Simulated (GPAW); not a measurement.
**Cost against accuracy in the optics of WS2 (Tungstenite)**

Aim: to see which settings the spectrum of WS2 (Tungstenite) depends on, and what each costs. The cell comes from an older database entry, whose edges can differ from later determinations, mostly by under a per cent.

Calculated with GPAW 26.7.0; DFT, PBE, plane-wave PAW (GPAW data sets), scalar-relativistic, RPA, optical limit.

This is a report of a sequence of runs, with most program output left out.

The database entry behind the starting cell differs from later determinations by our own check (an axis about 1.4 % long against later determinations), so it need not match the best structure at ambient conditions.

## Step 1: Starting point

It takes space group P6_3/mmc (No. 194, hexagonal). Conventional cell: a = 3.180 Å, b = 3.180 Å, c = 12.500 Å, α = 90.00°, β = 90.00°, γ = 120.00°. Nearest to W lie 6 S at 2.41 Å. Nearest to S lie 3 W at 2.41 Å. Farther neighbours and most contacts between anions are not listed.

Structure file:

```xyz
6
Lattice="3.1800 0.0000 0.0000 -1.5900 2.7540 0.0000 0.0000 0.0000 12.5000" Properties=species:S:1:pos:R:3 pbc="T T T"
W     1.5900    0.9180    9.3750
W     0.0000    1.8360    3.1250
S     1.5900    0.9180    4.6875
S     0.0000    1.8360   10.9375
S     1.5900    0.9180    1.5625
S     0.0000    1.8360    7.8125
```

## Step 2: Dielectric function, RPA

Local fields let the induced charge screen the field inside the cell, which as a rule lowers ε, most along directions where the density is uneven.

Input file df.py:

```python
from gpaw.response.df import DielectricFunction

df = DielectricFunction('full.gpw', frequencies={'type': 'nonlinear', 'domega0': 0.03, 'omega2': 8},
                        ecut=70,
                        eta=0.12,
                        nbands=84,
                        txt='df.txt')
for direction in ['x', 'z']:
    df.get_dielectric_function(xc='RPA', direction=direction, filename=f'df_{direction}.csv')
```

On the command line:

```console
OMP_NUM_THREADS=1 python df.py
```

Wall time 1.8 min (1 thread of Arm Neoverse V1, shared host); peak memory 0.83 GiB.

This step gave:

| Quantity | Value |
| --- | --- |
| electronic dielectric constant ε∞, mean over x, y and z (by symmetry where fewer were run) | 9.882 |
| main peak of Im epsilon, first axis | 3.353 eV |

Values under the direct gap are tails of Lorentzian lines. Table of Im ε by photon energy; read off at these points:

```tsv
photon energy (eV)	E ∥ x	E ∥ z
0.00	0	0
0.50	0.113	0.0179
1.00	0.290	0.0412
1.50	0.926	0.0815
2.00	2.72	0.193
2.50	11.4	1.23
3.00	15.4	2.98
3.34	16.5	2.94
3.50	16.1	2.56
4.00	12.5	2.27
4.50	12.1	2.11
4.65	13.3	1.85
5.00	11.5	2.03
5.50	7.96	1.96
6.00	8.81	2.14
6.50	7.43	2.33
7.00	6.28	2.46
7.50	5.81	2.91
8.00	3.95	3.19
8.50	4.04	3.54
9.00	3.41	4.56
9.50	3.91	5.15
10.00	3.41	6.22
10.50	3.10	5.18
11.00	3.41	5.78
11.50	3.19	7.79
12.00	2.87	6.41
12.50	2.33	4.06
13.00	2.17	2.92
13.50	2.09	2.27
```

## Step 3: Scissors of 0.25 eV

A scissors shift moves all empty bands up rigidly, as a cheap stand-in for the quasiparticle correction.

Edit df.py of step 2 so:

```diff
@@ -6,2 +6,3 @@
                         nbands=84,
+                        eshift=0.25,
                         txt='df.txt')
```

On the command line:

```console
OMP_NUM_THREADS=1 python df.py
```

It took 1.8 min on 1 thread; peak memory 0.83 GiB.

Read-outs, printed or worked out from the files:

- electronic dielectric constant ε∞, mean over x, y and z (by symmetry where fewer were run): 9.400
- main peak of Im epsilon, first axis: 3.604 eV

The runs together, line E ∥ x. Im ε, E ∥ x against photon energy; read off at these points:

```tsv
photon energy (eV)	base run	scissors of 0.25 eV
0.00	0	0
0.50	0.113	0.0874
1.00	0.290	0.210
1.50	0.926	0.484
2.00	2.72	3.14
2.50	11.4	4.78
3.00	15.4	12.0
3.34	16.5	15.3
3.50	16.1	15.7
3.59	15.3	16.6
4.00	12.5	14.6
4.50	12.1	12.2
4.65	13.3	11.4
5.00	11.5	12.6
5.50	7.96	10.1
6.00	8.81	8.21
6.50	7.43	8.07
7.00	6.28	6.82
7.50	5.81	5.98
8.00	3.95	4.58
8.50	4.04	3.92
9.00	3.41	3.98
9.50	3.91	3.91
10.00	3.41	3.59
10.50	3.10	3.28
11.00	3.41	3.28
11.50	3.19	3.77
12.00	2.87	3.15
12.50	2.33	2.46
13.00	2.17	2.27
13.50	2.09	2.18
```

ε∞ goes from 9.88 to 9.40 and the main peak goes from 3.35 to 3.60 eV, at about the same cost.

## Step 4: Scissors of 0.5 eV

Edit df.py of step 3 so:

```diff
@@ -6,3 +6,3 @@
                         nbands=84,
-                        eshift=0.25,
+                        eshift=0.5,
                         txt='df.txt')
```

On the command line:

```console
OMP_NUM_THREADS=1 python df.py
```

Run time: 1.8 min. Hardware: 1 thread; peak memory 0.83 GiB.

Read-outs, printed or worked out from the files:

```
electronic dielectric constant ε∞, mean over x, y and z (by symmetry where fewer were run) : 8.978
main peak of Im epsilon, first axis                                                        : 3.857 eV
```

The runs together, line E ∥ x. The Im ε, E ∥ x by photon energy; read off at these points:

```tsv
photon energy (eV)	base run	scissors of 0.5 eV
0.00	0	0
0.50	0.113	0.0694
1.00	0.290	0.160
1.50	0.926	0.324
2.00	2.72	0.954
2.50	11.4	2.74
3.00	15.4	11.5
3.34	16.5	13.2
3.50	16.1	15.5
3.85	14.0	16.7
4.00	12.5	16.2
4.50	12.1	12.6
4.65	13.3	12.9
5.00	11.5	12.1
5.50	7.96	11.5
6.00	8.81	7.99
6.50	7.43	8.85
7.00	6.28	7.44
7.50	5.81	6.30
8.00	3.95	5.80
8.50	4.04	3.95
9.00	3.41	4.04
9.50	3.91	3.41
10.00	3.41	3.93
10.50	3.10	3.42
11.00	3.41	3.10
11.50	3.19	3.42
12.00	2.87	3.20
12.50	2.33	2.87
13.00	2.17	2.33
13.50	2.09	2.18
```

ε∞ goes from 9.88 to 8.98 and the main peak goes from 3.35 to 3.86 eV, at about the same cost.

## Step 5: Scissors of 0.75 eV

The gap is opened by hand; the transitions move up and the static response falls.

Edit df.py of step 4 so:

```diff
@@ -6,3 +6,3 @@
                         nbands=84,
-                        eshift=0.5,
+                        eshift=0.75,
                         txt='df.txt')
```

On the command line:

```console
OMP_NUM_THREADS=1 python df.py
```

Wall time 1.7 min (1 thread); peak memory 0.83 GiB.

Read-outs, printed or worked out from the files:

| Quantity | Value |
| --- | --- |
| electronic dielectric constant ε∞, mean over x, y and z (by symmetry where fewer were run) | 8.604 |
| main peak of Im epsilon, first axis | 4.111 eV |

The runs together, line E ∥ x. The Im ε, E ∥ x by photon energy; read off at these points:

```tsv
photon energy (eV)	base run	scissors of 0.75 eV
0.00	0	0
0.50	0.113	0.0564
1.00	0.290	0.127
1.50	0.926	0.239
2.00	2.72	0.508
2.50	11.4	3.16
3.00	15.4	4.83
3.34	16.5	11.5
3.50	16.1	12.0
4.00	12.5	15.7
4.11	12.8	16.7
4.50	12.1	14.7
4.65	13.3	13.6
5.00	11.5	12.3
5.50	7.96	12.6
6.00	8.81	10.1
6.50	7.43	8.25
7.00	6.28	8.09
7.50	5.81	6.83
8.00	3.95	5.98
8.50	4.04	4.58
9.00	3.41	3.92
9.50	3.91	3.98
10.00	3.41	3.91
10.50	3.10	3.60
11.00	3.41	3.28
11.50	3.19	3.28
12.00	2.87	3.77
12.50	2.33	3.15
13.00	2.17	2.46
13.50	2.09	2.28
```

ε∞ goes from 9.88 to 8.60 and the main peak goes from 3.35 to 4.11 eV, at about the same cost.

## Step 6: Scissors of 1 eV

Edit df.py of step 5 so:

```diff
@@ -6,3 +6,3 @@
                         nbands=84,
-                        eshift=0.75,
+                        eshift=1,
                         txt='df.txt')
```

On the command line:

```console
OMP_NUM_THREADS=1 python df.py
```

Run time: 1.8 min. Hardware: 1 thread; peak memory 0.83 GiB.

This step gave:

```
electronic dielectric constant ε∞, mean over x, y and z (by symmetry where fewer were run) : 8.269
main peak of Im epsilon, first axis                                                        : 4.354 eV
```

The runs together, line E ∥ x. Table of Im ε, E ∥ x by photon energy; read off at these points:

```tsv
photon energy (eV)	base run	scissors of 1 eV
0.00	0	0
0.50	0.113	0.0467
1.00	0.290	0.103
1.50	0.926	0.185
2.00	2.72	0.344
2.50	11.4	0.970
3.00	15.4	2.77
3.34	16.5	7.63
3.50	16.1	11.5
4.00	12.5	15.5
4.33	11.4	16.7
4.50	12.1	16.2
4.65	13.3	15.0
5.00	11.5	12.7
5.50	7.96	12.1
6.00	8.81	11.5
6.50	7.43	8.00
7.00	6.28	8.85
7.50	5.81	7.45
8.00	3.95	6.31
8.50	4.04	5.81
9.00	3.41	3.96
9.50	3.91	4.05
10.00	3.41	3.42
10.50	3.10	3.92
11.00	3.41	3.41
11.50	3.19	3.11
12.00	2.87	3.41
12.50	2.33	3.20
13.00	2.17	2.88
13.50	2.09	2.34
```

ε∞ goes from 9.88 to 8.27 and the main peak goes from 3.35 to 4.35 eV, at about the same cost.

## Step 7: Scissors of 1.5 eV

Edit df.py of step 6 so:

```diff
@@ -6,3 +6,3 @@
                         nbands=84,
-                        eshift=1,
+                        eshift=1.5,
                         txt='df.txt')
```

On the command line:

```console
OMP_NUM_THREADS=1 python df.py
```

Elapsed: 1.9 min, on 1 thread; peak memory 0.83 GiB.

This step gave:

| Property | Result |
| --- | --- |
| electronic dielectric constant ε∞, mean over x, y and z (by symmetry where fewer were run) | 7.693 |
| main peak of Im epsilon, first axis | 4.857 eV |

The runs together, line E ∥ x. The Im ε, E ∥ x by photon energy; read off at these points:

```tsv
photon energy (eV)	base run	scissors of 1.5 eV
0.00	0	0
0.50	0.113	0.0333
1.00	0.290	0.0715
1.50	0.926	0.122
2.00	2.72	0.201
2.50	11.4	0.357
3.00	15.4	0.986
3.34	16.5	3.74
3.50	16.1	2.78
4.00	12.5	11.5
4.50	12.1	15.6
4.65	13.3	15.0
4.84	11.7	16.8
5.00	11.5	16.3
5.50	7.96	12.7
6.00	8.81	12.2
6.50	7.43	11.5
7.00	6.28	8.03
7.50	5.81	8.87
8.00	3.95	7.47
8.50	4.04	6.33
9.00	3.41	5.81
9.50	3.91	3.96
10.00	3.41	4.06
10.50	3.10	3.42
11.00	3.41	3.93
11.50	3.19	3.41
12.00	2.87	3.11
12.50	2.33	3.42
13.00	2.17	3.20
13.50	2.09	2.88
```

ε∞ goes from 9.88 to 7.69 and the main peak goes from 3.35 to 4.86 eV, at about the same cost.

## Step 8: Cost and result

Times are for 1 thread of Arm Neoverse V1, shared host. The series side by side:

```tsv
no.	run	electronic dielectric constant ε∞, mean over x, y and z (by symmetry where fewer were run)	main peak of Im epsilon, first axis (eV)	time	memory (GiB)
1	dielectric function, RPA	9.882	3.353	1.8 min	0.83
2	scissors of 0.25 eV	9.400	3.604	1.8 min	0.83
3	scissors of 0.5 eV	8.978	3.857	1.8 min	0.83
4	scissors of 0.75 eV	8.604	4.111	1.7 min	0.83
5	scissors of 1 eV	8.269	4.354	1.8 min	0.83
6	scissors of 1.5 eV	7.693	4.857	1.9 min	0.83
```

## Step 9: Summary of results

* electronic dielectric constant ε∞, mean over x, y and z (by symmetry where fewer were run) (RPA): 9.88
* main peak of Im epsilon, first axis: 3.35 eV

ε∞ moves most in “scissors of 1.5 eV” (-22 %), “scissors of 1 eV” (-16 %) and “scissors of 0.75 eV” (-13 %). Local fields change the static value along x from 13.11 to 12.26 (-6 %). Across the runs of step 8 the electronic dielectric constant ε∞, mean over x, y and z (by symmetry where fewer were run) runs from 7.69 (scissors of 1.5 eV) to 9.88 (dielectric function, RPA). Excitons and phonon-assisted transitions are missing; PBE gaps are as a rule too small, which pulls the onset down and ε∞ up. Spin-orbit coupling is left out although heavy atoms are present. The sum runs over mesh points, so small or evenly spaced maxima can still be ripples of the mesh. In this version of GPAW the matrix elements of the optical limit are incomplete, which can lower ε − 1 by up to a tenth where first-row anions or d states rule, and shift it by more in d metals.

[Machine, clock and banner lines and Python warnings are left out of the logs.]

[Logs are printed without paths, hosts, clocks, repeated set-up lines and the standing remarks that a program may print on its own settings, such as how far it seeks lower states.]

[Hosts, paths, dates, database ids (printed as entryN), source tags and the programs' standing remarks are cut or masked in the printed files.]
